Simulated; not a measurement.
**The energy per atom of BaO (Fm-3m)**

A reference phase for chemical potentials: BaO (Fm-3m).

Method: plane-wave PAW DFT, PBEsol; relaxation of a reference phase for chemical potentials; PAW set soft_1.

## Step 1: The structure

It takes space group Fm-3m (No. 225, cubic). The conventional cell has a = 5.581 Å, b = 5.581 Å, c = 5.581 Å, α = 90.00°, β = 90.00°, γ = 90.00°. Nearest to Ba lie 6 O at 2.79 Å. Nearest to O lie 6 Ba at 2.79 Å. Farther neighbours and most contacts between anions are not listed.

## Step 2: Reference phase

Cell and atoms are relaxed together, until forces and stress fall under their thresholds.

pbesol/input.yaml

```yaml
crystal:
  lattice:
    - [0.0, 2.7903917, 2.7903917]
    - [2.7903917, 0.0, 2.7903917]
    - [2.7903917, 2.7903917, 0.0]
  atoms:
    - { symbol: Ba, position: [0.0, 0.0, 0.0] }
    - { symbol: O, position: [0.5, 0.5, 0.5] }
basis:
  ecutwfc: 420
  xc_grid: 2
hamiltonian:
  xc: pbesol
  pseudopotentials: { kind: paw, paw: { folder: soft_1 }, xc_functional: pbe }
kpoints:
  mp_grid: { grid: [8, 8, 8] }
scf:
  occupations: { method: fermi_dirac, width: 0.01 }
  max_iter: 150
output:
  forces: true
  stress: true
relax:
  f_tol: 0.01
  max_steps: 60
  cell: {}
checkpoint:
  write: "../pbesol.run"
  compress: false
  write_wavefunctions: false
  write_every: 100000
```

Launch:

```console
dft run input.yaml --threads 4 --pin off --max-ram 15073MiB --backend cpu --events-out ev --progress --plain --runs-dir out
```

Numbers of over 12 decimals in the logs are rounded to 6 here.

The log of the run:

```text
[... repeated set-up lines and file paths are left out, and long positions are rounded to six places ...]
Engine: dft, aarch64-unknown-linux-gnu
Pseudopotentials: kind: paw
Pseudopotential: Ba, paw, valence charge 10, recommended cutoff 420 eV (normal), soft_1/Ba.paw
Pseudopotential: O, paw, valence charge 6, recommended cutoff 420 eV (normal), soft_1/O.paw
Functional definition: PBEsol
  exchange = pbesol_x
  correlation = pbesol_c
Crystal: 2 atoms, lattice volume = 43.454 Å³
Basis set: ecut = 420 eV, 869 PW (Γ), exchange–correlation on 54×54×54 points (8 copies of the dense FFT grid, shifted against one another)
Bands: 12, of which v1, the nominal top of the filled ones, is band 8 counted from 1 (7 counted from 0)
Symmetry: 48 space group operations
Space group: Fm-3m (ITA 225), of the structure as read, at distance tolerance 3.5e-5 Å
k-points: 29 of 512
Non-local potential: Ba, projectors of the file, l = 0: 3, l = 1: 2, l = 2: 2, l = 3: 2
Non-local potential: O, projectors of the file, l = 0: 2, l = 1: 2, l = 2: 1
PAW form: soft (Blöchl's): semilocal exchange-correlation on the pseudo side does not see the compensation charge
PAW frozen core: Ba, regenerated for the run's functional, and the local potential with it (the file was generated under x = pbe(κ = 0.804, μ = 0.219515), c = pbe(β = 0.066725))
PAW frozen core: O, regenerated for the run's functional, and the local potential with it (the file was generated under x = pbe(κ = 0.804, μ = 0.219515), c = pbe(β = 0.066725))
PAW one-centre angular grid: Ba, 194 points (default); XC on 64 Gauss nodes
PAW one-centre angular grid: O, 110 points (default); XC on 64 Gauss nodes
Initial density: superposition of atomic densities (chi_scale 0.1, normalization cell, long waves kept (reshape's long-wave potential 0.00 eV rms))
Initial wavefunctions: pseudopotential atomic-orbital guess
Functional: x = pbesol(κ = 0.804, μ = 0.123457), c = pbesol(β = 0.046)
SCF iter   1: F=—  HF=-6427.042245 eV  |F-HF|=—  |Δ(HF+E_count)|=         —  Δρ=1.12e-1  dr2=4.88e0  ethr=3.10e-3  ⟨swp⟩=8.4  Hψ=2852  notcnv=0
preconditioner: auto → none  [insulator: Δε(μ)=0.628 eV  Ē_g=12.631 eV  σ=0.010 eV  W_gap=1.00  n_scr=14 (ndim 8)  ℏωp=21.1 eV  f_vac=0.000  D(μ)=0.00/eV (n_scr^D=0)  ε∞_Penn≈3.8]
SCF iter   2: F=—  HF=-6426.188939 eV  |F-HF|=—  |Δ(HF+E_count)|=   8.53e-1  Δρ=1.81e-2  dr2=1.10e-1  ethr=3.10e-3  ⟨swp⟩=3.0  Hψ=967  notcnv=0
SCF iter   3: F=—  HF=-6426.207924 eV  |F-HF|=—  |Δ(HF+E_count)|=   1.90e-2  Δρ=5.00e-3  dr2=1.06e-2  ethr=6.90e-4  ⟨swp⟩=2.0  Hψ=542  notcnv=0
SCF iter   4: F=—  HF=-6426.216123 eV  |F-HF|=—  |Δ(HF+E_count)|=   8.20e-3  Δρ=7.17e-4  dr2=3.85e-4  ethr=6.62e-5  ⟨swp⟩=3.1  Hψ=647  notcnv=0
SCF iter   5: F=—  HF=-6426.216181 eV  |F-HF|=—  |Δ(HF+E_count)|=   5.82e-5  Δρ=2.15e-4  dr2=3.50e-5  ethr=2.41e-6  ⟨swp⟩=2.7  Hψ=589  notcnv=0
SCF iter   6: F=—  HF=-6426.216179 eV  |F-HF|=—  |Δ(HF+E_count)|=   2.34e-6  Δρ=6.22e-5  dr2=3.00e-6  ethr=2.19e-7  ⟨swp⟩=2.0  Hψ=438  notcnv=0
SCF iter   7: F=—  HF=-6426.216178 eV  |F-HF|=—  |Δ(HF+E_count)|=   4.63e-7  Δρ=1.38e-5  dr2=1.39e-7  ethr=1.87e-8  ⟨swp⟩=2.2  Hψ=449  notcnv=0
SCF iter   8: F=-6426.216178 eV  HF=-6426.216178 eV  |F-HF|=9.64e-11  |Δ(HF+E_count)|=   2.41e-8  Δρ=7.94e-7  dr2=2.02e-10  ethr=6.25e-10  ⟨swp⟩=3.9  Hψ=1008  notcnv=0
SCF 1 converged in 8 iterations: F = -6426.216178 eV  dr2 = 2.02e-10
  greatest PAW one-centre occupation: 0.956 electrons in one spin orbital (limit 2), on the Ba atom at site 0 (counted from 0), in its partial waves of l = 0
relax step   1: F+E_penalty+E_count = -6426.21617823 eV  Δ(F+E_penalty+E_count) = +0.000e0 eV  max|allowed force component| = 1.796e-29 eV/Å  Δτ_max = 0.0000 Å  P = -3.404 GPa  Ω = 43.454 Å³  (8 SCF iters, dr2 threshold 1.00e-7 eV, accepted)
[... the SCF cycles and remarks between the steps are left out from here to the last step ...]
relax step   2: F+E_penalty+E_count = -6426.14194854 eV  Δ(F+E_penalty+E_count) = +7.423e-2 eV  max|allowed force component| = 9.105e-30 eV/Å  Δτ_max = 0.0000 Å  P = +9.617 GPa  Ω = 37.550 Å³  energy of the carried Pulay correction = +9.449e-3 eV  (6 SCF iters, dr2 threshold 2.00e-7 eV, rejected (line search))
relax step   3: F+E_penalty+E_count = -6426.24074071 eV  Δ(F+E_penalty+E_count) = -2.456e-2 eV  max|allowed force component| = 1.149e-29 eV/Å  Δτ_max = 0.0000 Å  P = -0.595 GPa  Ω = 41.739 Å³  energy of the carried Pulay correction = +2.609e-3 eV  (7 SCF iters, accepted)
relax step   4: F+E_penalty+E_count = -6426.24187206 eV  Δ(F+E_penalty+E_count) = -1.131e-3 eV  max|allowed force component| = 7.083e-30 eV/Å  Δτ_max = 0.0000 Å  P = +0.051 GPa  Ω = 41.393 Å³  energy of the carried Pulay correction = +3.149e-3 eV  (6 SCF iters, dr2 threshold 2.00e-7 eV, accepted)
relax step   5: F+E_penalty+E_count = -6426.24183584 eV  Δ(F+E_penalty+E_count) = +3.622e-5 eV  max|allowed force component| = 4.076e-29 eV/Å  Δτ_max = 0.0000 Å  P = +0.002 GPa  Ω = 41.419 Å³  energy of the carried Pulay correction = +3.108e-3 eV  (7 SCF iters, dr2 threshold 6.59e-9 eV, accepted)
relax step   6: F+E_penalty+E_count = -6426.23931201 eV  Δ(F+E_penalty+E_count) = +2.524e-3 eV  max|allowed force component| = 3.432e-29 eV/Å  Δτ_max = 0.0000 Å  P = -0.093 GPa  Ω = 41.419 Å³  stress off target by 9.30e-2 GPa  SCF on the basis re-selected at this cell (its energy is not comparable with the rows above)  (6 SCF iters)
relax step   7: F+E_penalty+E_count = -6426.23940268 eV  Δ(F+E_penalty+E_count) = -9.068e-5 eV  max|allowed force component| = 3.445e-29 eV/Å  Δτ_max = 0.0000 Å  P = -0.000 GPa  Ω = 41.370 Å³  energy of the carried Pulay correction = +7.647e-5 eV  (6 SCF iters, dr2 threshold 2.16e-8 eV, accepted)
iter 1 solved again at ethr=4.11e-6 eV; its pass at ethr=3.10e-3 eV (dr2=6.58e-4 eV) is discarded
SCF iter   1: F=—  HF=-6426.239293 eV  |F-HF|=—  |Δ(HF+E_count)|=         —  Δρ=8.72e-6  dr2=8.82e-9  ethr=4.11e-6  ⟨swp⟩=2.4  Hψ=3537  notcnv=0
eigensolver tolerance schedule: the retry pair's looser diagonalisation over-reported the residual by 74553.75 of it (diagonalisation noise at an unbounded share of the residual, at the tolerance the schedule requests for it); [...]
SCF iter   2: F=—  HF=-6426.239296 eV  |F-HF|=—  |Δ(HF+E_count)|=   2.97e-6  Δρ=5.86e-6  dr2=5.76e-9  ethr=5.51e-11  ⟨swp⟩=3.1  Hψ=796  notcnv=0
SCF iter   3: F=—  HF=-6426.239296 eV  |F-HF|=—  |Δ(HF+E_count)|=  5.63e-10  Δρ=3.38e-6  dr2=1.19e-9  ethr=3.60e-11  ⟨swp⟩=2.0  Hψ=537  notcnv=0
SCF iter   4: F=—  HF=-6426.239296 eV  |F-HF|=—  |Δ(HF+E_count)|=  6.47e-10  Δρ=4.48e-7  dr2=6.23e-11  ethr=7.41e-12  ⟨swp⟩=2.0  Hψ=580  notcnv=0
SCF iter   5: F=—  HF=-6426.239296 eV  |F-HF|=—  |Δ(HF+E_count)|=  9.09e-12  Δρ=2.95e-7  dr2=2.87e-11  ethr=1.00e-12  ⟨swp⟩=1.0  Hψ=348  notcnv=0
SCF iter   6: F=-6426.239296 eV  HF=-6426.239296 eV  |F-HF|=3.64e-12  |Δ(HF+E_count)|=  1.00e-11  Δρ=9.85e-8  dr2=2.85e-12  ethr=1.00e-12  ⟨swp⟩=5.0  Hψ=1298  notcnv=0
SCF 8 converged in 6 iterations: F = -6426.239296 eV  dr2 = 2.85e-12
relax step   8: F+E_penalty+E_count = -6426.23929598 eV  Δ(F+E_penalty+E_count) = +1.067e-4 eV  max|allowed force component| = 2.603e-29 eV/Å  Δτ_max = 0.0000 Å  P = -0.002 GPa  Ω = 41.370 Å³  stress off target by 2.06e-3 GPa  SCF on the basis re-selected at this cell (its energy is not comparable with the rows above)  (6 SCF iters)
basis re-selected at this cell: Δ(F+E_penalty+E_count) = +1.067e-4 eV, ΔP = -0.002 GPa vs the last step (what re-selecting the basis moved, of the pressure what is left beyond the Pulay correction that the steps carried, after the strain that the cell walked [...]
SCF converged after 6 iterations
Free energy (F): -6426.239296 eV
Harris-Foulkes:  -6426.239296 eV  (|F-HF|=3.64e-12)
Internal energy: -6426.239296 eV  (E = F + TS)
E sigma→0 (E₀):  -6426.239296 eV
Fermi energy:    9.715670 eV
--- Per-component energies (eV) ---
  E_band       = -11.394723
  E_kinetic    = 328.564239
  E_local      = -574.276276  (includes V_loc(G=0)·N_el)
  E_nonlocal   = 147.244495
  E_hartree    = 196.628170
  E_xc         = -268.824006
  E_vxc        = -220.978614  (∫ρ·V_xc dr)
  E_paw        = -5266.549240  (= ΣΔE_a)
  E_vpaw       = -85.205651  (= ΣTr[D̂ρ^β])
  E_aug_tail   = 0.000749  (compensation charges beyond the density's cutoff)
  E_ewald      = -989.214152
  E_core_change = 0.186725  (= ΣΔE_core)
  E_smearing   = -0.000000  (= −TS)
  E_closure    = 0.000000  (closes the sum)
  Σ components = -6426.239296   (vs F -6426.239296, Δ=0.00e0)
--- Forces (eV/Å), atoms counted from 1 ---
  atom   1  Ba    -0.00000000     0.00000000     0.00000000
  atom   2  O      0.00000000    -0.00000000     0.00000000
  max |Σ_I F_I| component: 4.89e-29 eV/Å
--- Stress (GPa, compression-positive) ---
       -0.002062      -0.000000      -0.000000
       -0.000000      -0.002062      -0.000000
       -0.000000      -0.000000      -0.002062
  P = ⅓ Tr σ = -0.0021 GPa (-0.021 kbar)
--- Relaxed structure (6 steps of the walk, 5 accepted, 2 SCFs on fresh bases) ---
  F+E_penalty+E_count = -6426.23929598 eV   max|allowed force component| = 2.603e-29 eV/Å   (the final SCF, on the basis selected at the relaxed cell)
  cell:  # Å, volume = 41.3697 Å³
    - [0, 2.745054, 2.745054]
    - [2.745054, 0, 2.745054]
    - [2.745054, 2.745054, 0]
  atoms:
    - { symbol: Ba, position: [0, 0, 0] }
    - { symbol: O, position: [0.500000, 0.500000, 0.500000] }
```

Elapsed: 2.5 s, on 4 threads of Arm Neoverse V2, shared host; peak memory 0.31 GiB.

The steps of the relaxation:

```csv
step,energy less that of the first step (eV),largest force component (eV/Å),pressure (GPa),volume (Å³)
1,0.0000,0.0000,-3.40,43.45
2,0.0742,0.0000,9.62,37.55
3,-0.0246,0.0000,-0.59,41.74
4,-0.0257,0.0000,0.05,41.39
5,-0.0257,0.0000,0.00,41.42
6,-0.0231,0.0000,-0.09,41.42
7,-0.0232,0.0000,0.00,41.37
8*,-0.0231,0.0000,0.00,41.37
```

Relaxation steps marked * repeat the geometry before them on a plane-wave basis chosen anew for their cell, so energy and pressure can jump there. The log counts 2 steps on a newly chosen plane-wave basis, not all of them marked here; energy and pressure can jump at such steps. Relaxation step 2 was tried and not accepted.

Forces are held to the 48 operations that the run works with; a distortion that breaks them can't arise in this run.

```csv
"conventional cell, symmetrised",before,after,change
a (Å),5.581,5.490,-1.6 %
b (Å),5.581,5.490,-1.6 %
c (Å),5.581,5.490,-1.6 %
volume (Å³/atom),21.73,20.68,-4.8 %
```

The relaxed structure:

```xyz
2
Lattice="0.0000 2.7451 2.7451 2.7451 0.0000 2.7451 2.7451 2.7451 0.0000" Properties=species:S:1:pos:R:3 pbc="T T T"
Ba    0.0000    0.0000    0.0000
O     2.7451    2.7451    2.7451
```

This step gave:

| Property | Result |
| --- | --- |
| energy per atom on the program's zero | -3213.1196 eV |

The relaxation ends with a pressure of 0.00 GPa.

## Step 3: Outcome

```
formation energy from Ba (bcc) and O (O2 molecule) : -2.595 eV/atom
volume per atom, start and end                     : 21.73 and 20.68 Å³
cell vectors at the end, lengths                   : 3.882, 3.882, 3.882 Å
```

**Reading.** The cell shrank by 4.8 % in volume. The energy per atom is on the program's own zero and has a meaning only in differences between runs alike.

[Logs are printed without paths, hosts, clocks, repeated set-up lines and the standing remarks that a program may print on its own settings, such as how far it seeks lower states.]

[Elemental Th, Pa, Ac and Ra were run at their measured lattice, without relaxation.]

[Hosts, paths, dates, database ids (printed as entryN), source tags and the programs' standing remarks are cut or masked in the printed files.]
